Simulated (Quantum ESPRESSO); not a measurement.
## KMnAs: non-collinear starts

Wanted: energies and final angles of several spin textures of KMnAs

Program: Quantum ESPRESSO 7.5. Level of theory: LDA; plane waves with GBRV 1.5 LDA potentials, no spin-orbit coupling. Results are calculated unless marked as measured.

### 1. Starting point

Symmetry: P4/nmm, No. 129, tetragonal system. The conventional cell has a = 4.372 Å, b = 4.372 Å, c = 7.975 Å, α = 90.00°, β = 90.00°, γ = 90.00°. K has 6 As at 3.40 to 4.13 Å and 4 Mn at 3.53 Å and 4 K at 3.94 Å nearest. Mn has 4 As at 2.58 Å and 4 Mn at 3.09 Å and 4 K at 3.53 Å nearest. Nearest to As lie 4 Mn at 2.58 Å and 6 K at 3.40 to 4.13 Å and 4 As at 4.12 Å. Farther neighbours are not listed.

The cell comes from Materials Project 2023-11-01, a database of computed structures, and need not be the stable phase.

### 2. Start 1: collinear parallel

Input file pw.in:

```
&CONTROL
  calculation = 'scf'
  prefix = 'pwscf'
  outdir = './tmp'
  pseudo_dir = './pseudo'
  disk_io = 'nowf'
/
&SYSTEM
  ibrav = 0
  celldm(1) = 8
  nat = 6
  ntyp = 3
  ecutwfc = 34
  ecutrho = 238
  nbnd = 78
  occupations = 'smearing'
  smearing = 'fd'
  degauss = 0.00999582
  noncolin = .true.
  starting_magnetization(1) = 0
  starting_magnetization(2) = 0.2333
  angle1(2) = 0
  angle2(2) = 0
  starting_magnetization(3) = 0
/
&ELECTRONS
  conv_thr = 1.2d-08
  electron_maxstep = 150
  mixing_beta = 0.3
/
ATOMIC_SPECIES
K      39.0983 k_lda_v1.4.uspp.F.UPF
Mn     54.9380 mn_lda_v1.5.uspp.F.UPF
As     74.9216 as_lda_v1.uspp.F.UPF
CELL_PARAMETERS alat
   1.0327039104112    0.0000000000000    0.0000000000000
   0.0000000000000    1.0327039104112    0.0000000000000
   0.0000000000000    0.0000000000000    1.8837335668688
ATOMIC_POSITIONS crystal
K       0.5000000000    0.0000000000    0.6528580000
K       0.0000000000    0.5000000000    0.3471420000
Mn      0.5000000000    0.5000000000    0.0000000000
Mn      0.0000000000    0.0000000000    0.0000000000
As      0.5000000000    0.0000000000    0.1707350000
As      0.0000000000    0.5000000000    0.8292650000
K_POINTS automatic
4 4 3 0 0 0
```

Started as:

```console
$ OMP_NUM_THREADS=1 mpirun -n 4 pw.x -nk 4 -in pw.in > pw.out
```

The program printed:

```text
Program PWSCF v.7.5 starts

     Message from routine setup:
     using ibrav=0 with symmetry is DISCOURAGED, use correct ibrav instead

     K-points division:     npool     =       4
     Subspace diagonalization in iterative solution of the eigenvalue problem:

     bravais-lattice index     =            0
     lattice parameter (alat)  =       8.0000  a.u.
     unit-cell volume          =    1028.5871 (a.u.)^3
     number of atoms/cell      =            6
     number of atomic types    =            3
     number of electrons       =        58.00
     number of Kohn-Sham states=           78
     kinetic-energy cutoff     =      34.0000  Ry
     charge density cutoff     =     238.0000  Ry
     scf convergence threshold =      1.2E-08
     mixing beta               =       0.3000
     number of iterations used =            8  plain     mixing
     Exchange-correlation= SLA  PZ   NOGX NOGC
                           (   1   1   0   0   0   0   0)
     Noncollinear calculation without spin-orbit

     celldm(1)=   8.000000  celldm(2)=   0.000000  celldm(3)=   0.000000
     celldm(4)=   0.000000  celldm(5)=   0.000000  celldm(6)=   0.000000

     crystal axes: (cart. coord. in units of alat)
               a(1) = (   1.032704   0.000000   0.000000 )
               a(2) = (   0.000000   1.032704   0.000000 )
               a(3) = (   0.000000   0.000000   1.883734 )

     reciprocal axes: (cart. coord. in units 2 pi/alat)
               b(1) = (  0.968332  0.000000  0.000000 )
               b(2) = (  0.000000  0.968332  0.000000 )
               b(3) = (  0.000000  0.000000  0.530861 )

     PseudoPot. # 1 for K  read from file:
     k_lda_v1.4.uspp.F.UPF
     Pseudo is Ultrasoft + core correction, Zval =  9.0

     PseudoPot. # 2 for Mn read from file:
     mn_lda_v1.5.uspp.F.UPF
     Pseudo is Ultrasoft + core correction, Zval = 15.0

     PseudoPot. # 3 for As read from file:
     as_lda_v1.uspp.F.UPF
     Pseudo is Ultrasoft + core correction, Zval =  5.0

     atomic species   valence    mass     pseudopotential
     K                 9.00    39.09830     K ( 1.00)
     Mn               15.00    54.93800     Mn( 1.00)
     As                5.00    74.92160     As( 1.00)

     16 Sym. Ops., with inversion, found ( 8 have fractional translation)

   Cartesian axes

     site n.     atom                  positions (alat units)
         1        K      tau(   1) = (   0.5163520   0.0000000   1.2298105  )
         2        K      tau(   2) = (   0.0000000   0.5163520   0.6539230  )
         3        Mn     tau(   3) = (   0.5163520   0.5163520   0.0000000  )
         4        Mn     tau(   4) = (   0.0000000   0.0000000   0.0000000  )
         5        As     tau(   5) = (   0.5163520   0.0000000   0.3216193  )
         6        As     tau(   6) = (   0.0000000   0.5163520   1.5621143  )

     number of k points=    12  Fermi-Dirac smearing, width (Ry)=  0.0100
                       cart. coord. in units 2pi/alat
        k(    1) = (   0.0000000   0.0000000   0.0000000), wk =   0.0208333
        k(    2) = (   0.0000000   0.0000000   0.1769535), wk =   0.0416667
        k(    3) = (   0.0000000   0.2420829   0.0000000), wk =   0.0833333
        k(    4) = (   0.0000000   0.2420829   0.1769535), wk =   0.1666667
        k(    5) = (   0.0000000  -0.4841659   0.0000000), wk =   0.0416667
        [... 7 further k-points ...]

     Dense  grid:    63731 G-vectors     FFT dimensions: (  48,  48,  75)

     Smooth grid:    27547 G-vectors     FFT dimensions: (  32,  32,  60)

     Check: negative core charge=   -0.000010
     Generating pointlists ...
     new r_m :   0.3309 (alat units)  2.6475 (a.u.) for type    1
     new r_m :   0.2509 (alat units)  2.0075 (a.u.) for type    2
     new r_m :   0.2509 (alat units)  2.0075 (a.u.) for type    3

     Initial potential from superposition of free atoms

     starting charge      55.9939, renormalised to      58.0000

 ==============================================================================
     atom number    1 relative position :    0.5164   0.0000   1.2298
     charge :     8.344726  (integrated on a sphere of radius 0.331)
     magnetization :          0.000000    0.000000    0.009080
     magnetization/charge:    0.000000    0.000000    0.001088
     polar coord.: r, theta, phi [deg] :     0.009080    0.000000  360.000000

 ==============================================================================

 ==============================================================================
     atom number    2 relative position :    0.0000   0.5164   0.6539
     charge :     8.344726  (integrated on a sphere of radius 0.331)
     magnetization :          0.000000    0.000000    0.009080
     magnetization/charge:    0.000000    0.000000    0.001088
     polar coord.: r, theta, phi [deg] :     0.009080    0.000000  360.000000

 ==============================================================================

 ==============================================================================
     atom number    3 relative position :    0.5164   0.5164   0.0000
     charge :    13.646776  (integrated on a sphere of radius 0.251)
     magnetization :          0.000000    0.000000    3.131625
[...]
atom number    5 relative position :    0.5164   0.0000   0.3216
     charge :     2.974903  (integrated on a sphere of radius 0.251)
     magnetization :          0.000000    0.000000    0.035088
     magnetization/charge:    0.000000    0.000000    0.011795
     polar coord.: r, theta, phi [deg] :     0.035088    0.000000  360.000000

 ==============================================================================

 ==============================================================================
     atom number    6 relative position :    0.0000   0.5164   1.5621
     charge :     2.974903  (integrated on a sphere of radius 0.251)
     magnetization :          0.000000    0.000000    0.035088
     magnetization/charge:    0.000000    0.000000    0.011795
     polar coord.: r, theta, phi [deg] :     0.035088    0.000000  360.000000

 ==============================================================================
     Starting wfcs are  100 randomized atomic wfcs

     Self-consistent Calculation

     iteration #  1     ecut=    34.00 Ry     beta= 0.30
     Davidson diagonalization with overlap
     ethr =  1.00E-02,  avg # of iterations =  5.6

     total energy              =    -612.26240061 Ry
     estimated scf accuracy    <      10.19389507 Ry

     total magnetization       =    -0.00     0.00     4.55 Bohr mag/cell
     absolute magnetization    =     4.84 Bohr mag/cell

     iteration #  2     ecut=    34.00 Ry     beta= 0.30
     Davidson diagonalization with overlap
     ethr =  1.00E-02,  avg # of iterations =  4.4

     total energy              =    -613.38172033 Ry
     estimated scf accuracy    <      33.00852573 Ry

     total magnetization       =     0.00    -0.00     0.81 Bohr mag/cell
     absolute magnetization    =     0.83 Bohr mag/cell

     [... further iterations left out ...]

     iteration # 17     ecut=    34.00 Ry     beta= 0.30
     Davidson diagonalization with overlap
     ethr =  2.53E-10,  avg # of iterations =  2.8

     total energy              =    -615.94709283 Ry
     estimated scf accuracy    <       0.00000001 Ry

     total magnetization       =     0.00     0.00     7.73 Bohr mag/cell
     absolute magnetization    =     7.98 Bohr mag/cell

     iteration # 18     ecut=    34.00 Ry     beta= 0.30
     Davidson diagonalization with overlap
     ethr =  2.47E-11,  avg # of iterations =  6.1

 ==============================================================================
     atom number    1 relative position :    0.5164   0.0000   1.2298
     charge :     8.070300  (integrated on a sphere of radius 0.331)
     magnetization :         -0.000000   -0.000000    0.036084
     magnetization/charge:   -0.000000   -0.000000    0.004471
     polar coord.: r, theta, phi [deg] :     0.036084    0.000000  360.000000

 ==============================================================================

 ==============================================================================
     atom number    2 relative position :    0.0000   0.5164   0.6539
     charge :     8.070300  (integrated on a sphere of radius 0.331)
     magnetization :          0.000000    0.000000    0.036084
     magnetization/charge:    0.000000    0.000000    0.004471
     polar coord.: r, theta, phi [deg] :     0.036084    0.000000  360.000000

 ==============================================================================

 ==============================================================================
     atom number    3 relative position :    0.5164   0.5164   0.0000
     charge :    13.298329  (integrated on a sphere of radius 0.251)
     magnetization :          0.000000   -0.000000    3.469179
     magnetization/charge:    0.000000   -0.000000    0.260873
     polar coord.: r, theta, phi [deg] :     3.469179    0.000000  360.000000

 ==============================================================================

 ==============================================================================
     atom number    4 relative position :    0.0000   0.0000   0.0000
     charge :    13.298329  (integrated on a sphere of radius 0.251)
     magnetization :         -0.000000   -0.000000    3.469179
     magnetization/charge:   -0.000000   -0.000000    0.260873
     polar coord.: r, theta, phi [deg] :     3.469179    0.000000  360.000000

 ==============================================================================

 ==============================================================================
     atom number    5 relative position :    0.5164   0.0000   0.3216
     charge :     3.008321  (integrated on a sphere of radius 0.251)
     magnetization :          0.000000    0.000000   -0.042341
     magnetization/charge:    0.000000    0.000000   -0.014075
     polar coord.: r, theta, phi [deg] :     0.042341  180.000000  360.000000

 ==============================================================================

 ==============================================================================
     atom number    6 relative position :    0.0000   0.5164   1.5621
     charge :     3.008321  (integrated on a sphere of radius 0.251)
     magnetization :         -0.000000    0.000000   -0.042341
     magnetization/charge:   -0.000000    0.000000   -0.014075
     polar coord.: r, theta, phi [deg] :     0.042341  180.000000  360.000000

 ==============================================================================

     End of self-consistent calculation

     [... lines left out ...]
     the Fermi energy is     6.9131 ev

!    total energy              =    -615.94709284 Ry
     estimated scf accuracy    <          3.6E-09 Ry
     smearing contrib. (-TS)   =      -0.01962603 Ry
     internal energy E=F+TS    =    -615.92746681 Ry

     The total energy is F=E-TS. E is the sum of the following terms:
     one-electron contribution =    -470.17624769 Ry
     hartree contribution      =     249.86830075 Ry
     xc contribution           =    -132.56726218 Ry
     ewald contribution        =    -263.05225769 Ry

     total magnetization       =     0.00    -0.00     7.73 Bohr mag/cell
     absolute magnetization    =     7.98 Bohr mag/cell

     convergence has been achieved in  18 iterations

=------------------------------------------------------------------------------=
   JOB DONE.
=------------------------------------------------------------------------------=
```

Run time: 2.1 min. Hardware: 4 MPI ranks of Intel Xeon Platinum 8259CL at 2.50GHz (Skylake/Cascade Lake), shared host; peak memory 0.85 GiB.

Spin moment in the atom's sphere by atom:

```csv
atom,x (μB),y (μB),z (μB),size
K1,0.00,0.00,0.04,0.04
K2,0.00,0.00,0.04,0.04
Mn3,0.00,0.00,3.47,3.47
Mn4,0.00,0.00,3.47,3.47
As5,0.00,0.00,-0.04,0.04
As6,0.00,0.00,-0.04,0.04
```

This step gave:

| Item | Value |
| --- | --- |
| smearing term TS | 0.2670 eV |
| magnetization | 0, 0, 7.726 μB |
| absolute magnetization | 7.982 μB |
| final state | ferromagnetic |

### 3. Start 2: random 2

pw.in, as its differences from that of step 2:

```diff
@@ -11,3 +11,3 @@
   nat = 6
-  ntyp = 3
+  ntyp = 4
   ecutwfc = 34
@@ -20,6 +20,10 @@
   starting_magnetization(1) = 0
-  starting_magnetization(2) = 0.2333
-  angle1(2) = 0
-  angle2(2) = 0
-  starting_magnetization(3) = 0
+  starting_magnetization(2) = 0.2334
+  angle1(2) = 102.295
+  angle2(2) = -159.266
+  starting_magnetization(3) = 0.2334
+  angle1(3) = 30.014
+  angle2(3) = -9.782
+  starting_magnetization(4) = 0
+  nosym = .true.
 /
@@ -32,3 +36,4 @@
 K      39.0983 k_lda_v1.4.uspp.F.UPF
-Mn     54.9380 mn_lda_v1.5.uspp.F.UPF
+Mn1    54.9380 mn_lda_v1.5.uspp.F.UPF
+Mn2    54.9380 mn_lda_v1.5.uspp.F.UPF
 As     74.9216 as_lda_v1.uspp.F.UPF
@@ -41,4 +46,4 @@
 K       0.0000000000    0.5000000000    0.3471420000
-Mn      0.5000000000    0.5000000000    0.0000000000
-Mn      0.0000000000    0.0000000000    0.0000000000
+Mn1     0.5000000000    0.5000000000    0.0000000000
+Mn2     0.0000000000    0.0000000000    0.0000000000
 As      0.5000000000    0.0000000000    0.1707350000
```

The program printed:

```text
     [... lines left out ...]
Program PWSCF v.7.5 starts
     [... lines left out ...]
     number of atoms/cell      =            6
     [... lines left out ...]
     number of electrons       =        58.00
     number of Kohn-Sham states=           78
     kinetic-energy cutoff     =      34.0000  Ry
     charge density cutoff     =     238.0000  Ry
     scf convergence threshold =      1.2E-08
     [... lines left out ...]
     Noncollinear calculation without spin-orbit
     [... lines left out ...]
     No symmetry found
     [... lines left out ...]
     number of k points=    48  Fermi-Dirac smearing, width (Ry)=  0.0100
     [... lines left out ...]
     iteration # 24     ecut=    34.00 Ry     beta= 0.30
     [... lines left out ...]
     atom number    1 relative position :    0.5164   0.0000   1.2298
     [... lines left out ...]
     magnetization :          0.000010    0.000010   -0.000014
     [... lines left out ...]
     atom number    2 relative position :    0.0000   0.5164   0.6539
     [... lines left out ...]
     magnetization :          0.000010    0.000010   -0.000014
     [... lines left out ...]
     atom number    3 relative position :    0.5164   0.5164   0.0000
     [... lines left out ...]
     magnetization :         -2.774887   -0.514697   -2.127632
     [... lines left out ...]
     atom number    4 relative position :    0.0000   0.0000   0.0000
     [... lines left out ...]
     magnetization :          2.776269    0.516300    2.124972
     [... lines left out ...]
     atom number    5 relative position :    0.5164   0.0000   0.3216
     [... lines left out ...]
     magnetization :         -0.000015   -0.000008    0.000003
     [... lines left out ...]
     atom number    6 relative position :    0.0000   0.5164   1.5621
     [... lines left out ...]
     magnetization :         -0.000015   -0.000008    0.000003
     [... lines left out ...]
     the Fermi energy is     6.9246 ev
!    total energy              =    -615.99632495 Ry
     estimated scf accuracy    <          7.0E-09 Ry
     smearing contrib. (-TS)   =      -0.00503606 Ry
     [... lines left out ...]
     total magnetization       =     0.00     0.00    -0.00 Bohr mag/cell
     absolute magnetization    =     7.89 Bohr mag/cell
     convergence has been achieved in  24 iterations
```

It took 8.9 min on 4 MPI ranks; peak memory 1.1 GiB.

Spin moment in the atom's sphere by atom:

```csv
atom,x (μB),y (μB),z (μB),size
K1,0.00,0.00,0.00,0.00
K2,0.00,0.00,0.00,0.00
Mn3,-2.77,-0.51,-2.13,3.53
Mn4,2.78,0.52,2.12,3.53
As5,0.00,0.00,0.00,0.00
As6,0.00,0.00,0.00,0.00
```

Read from the output:

| Quantity | Value |
| --- | --- |
| smearing term TS | 0.06852 eV |
| magnetization | 0.002, 0.002, -0.003 μB |
| absolute magnetization | 7.888 μB |
| final state | antiferromagnetic |

[end of part 1 of 2]

[Logs and program files are shortened in this print: banners, set-up blocks, solver, clock and traceback lines can be left out without a mark of their own.]

[Logs are printed without paths, hosts, clocks, repeated set-up lines and the standing remarks that a program may print on its own settings, such as how far it seeks lower states.]

[Hosts, paths, dates, database ids (printed as entryN), source tags and the programs' standing remarks are cut or masked in the printed files.]

[Where a cell is said to come from a database of computed structures, the database is the Materials Project.]
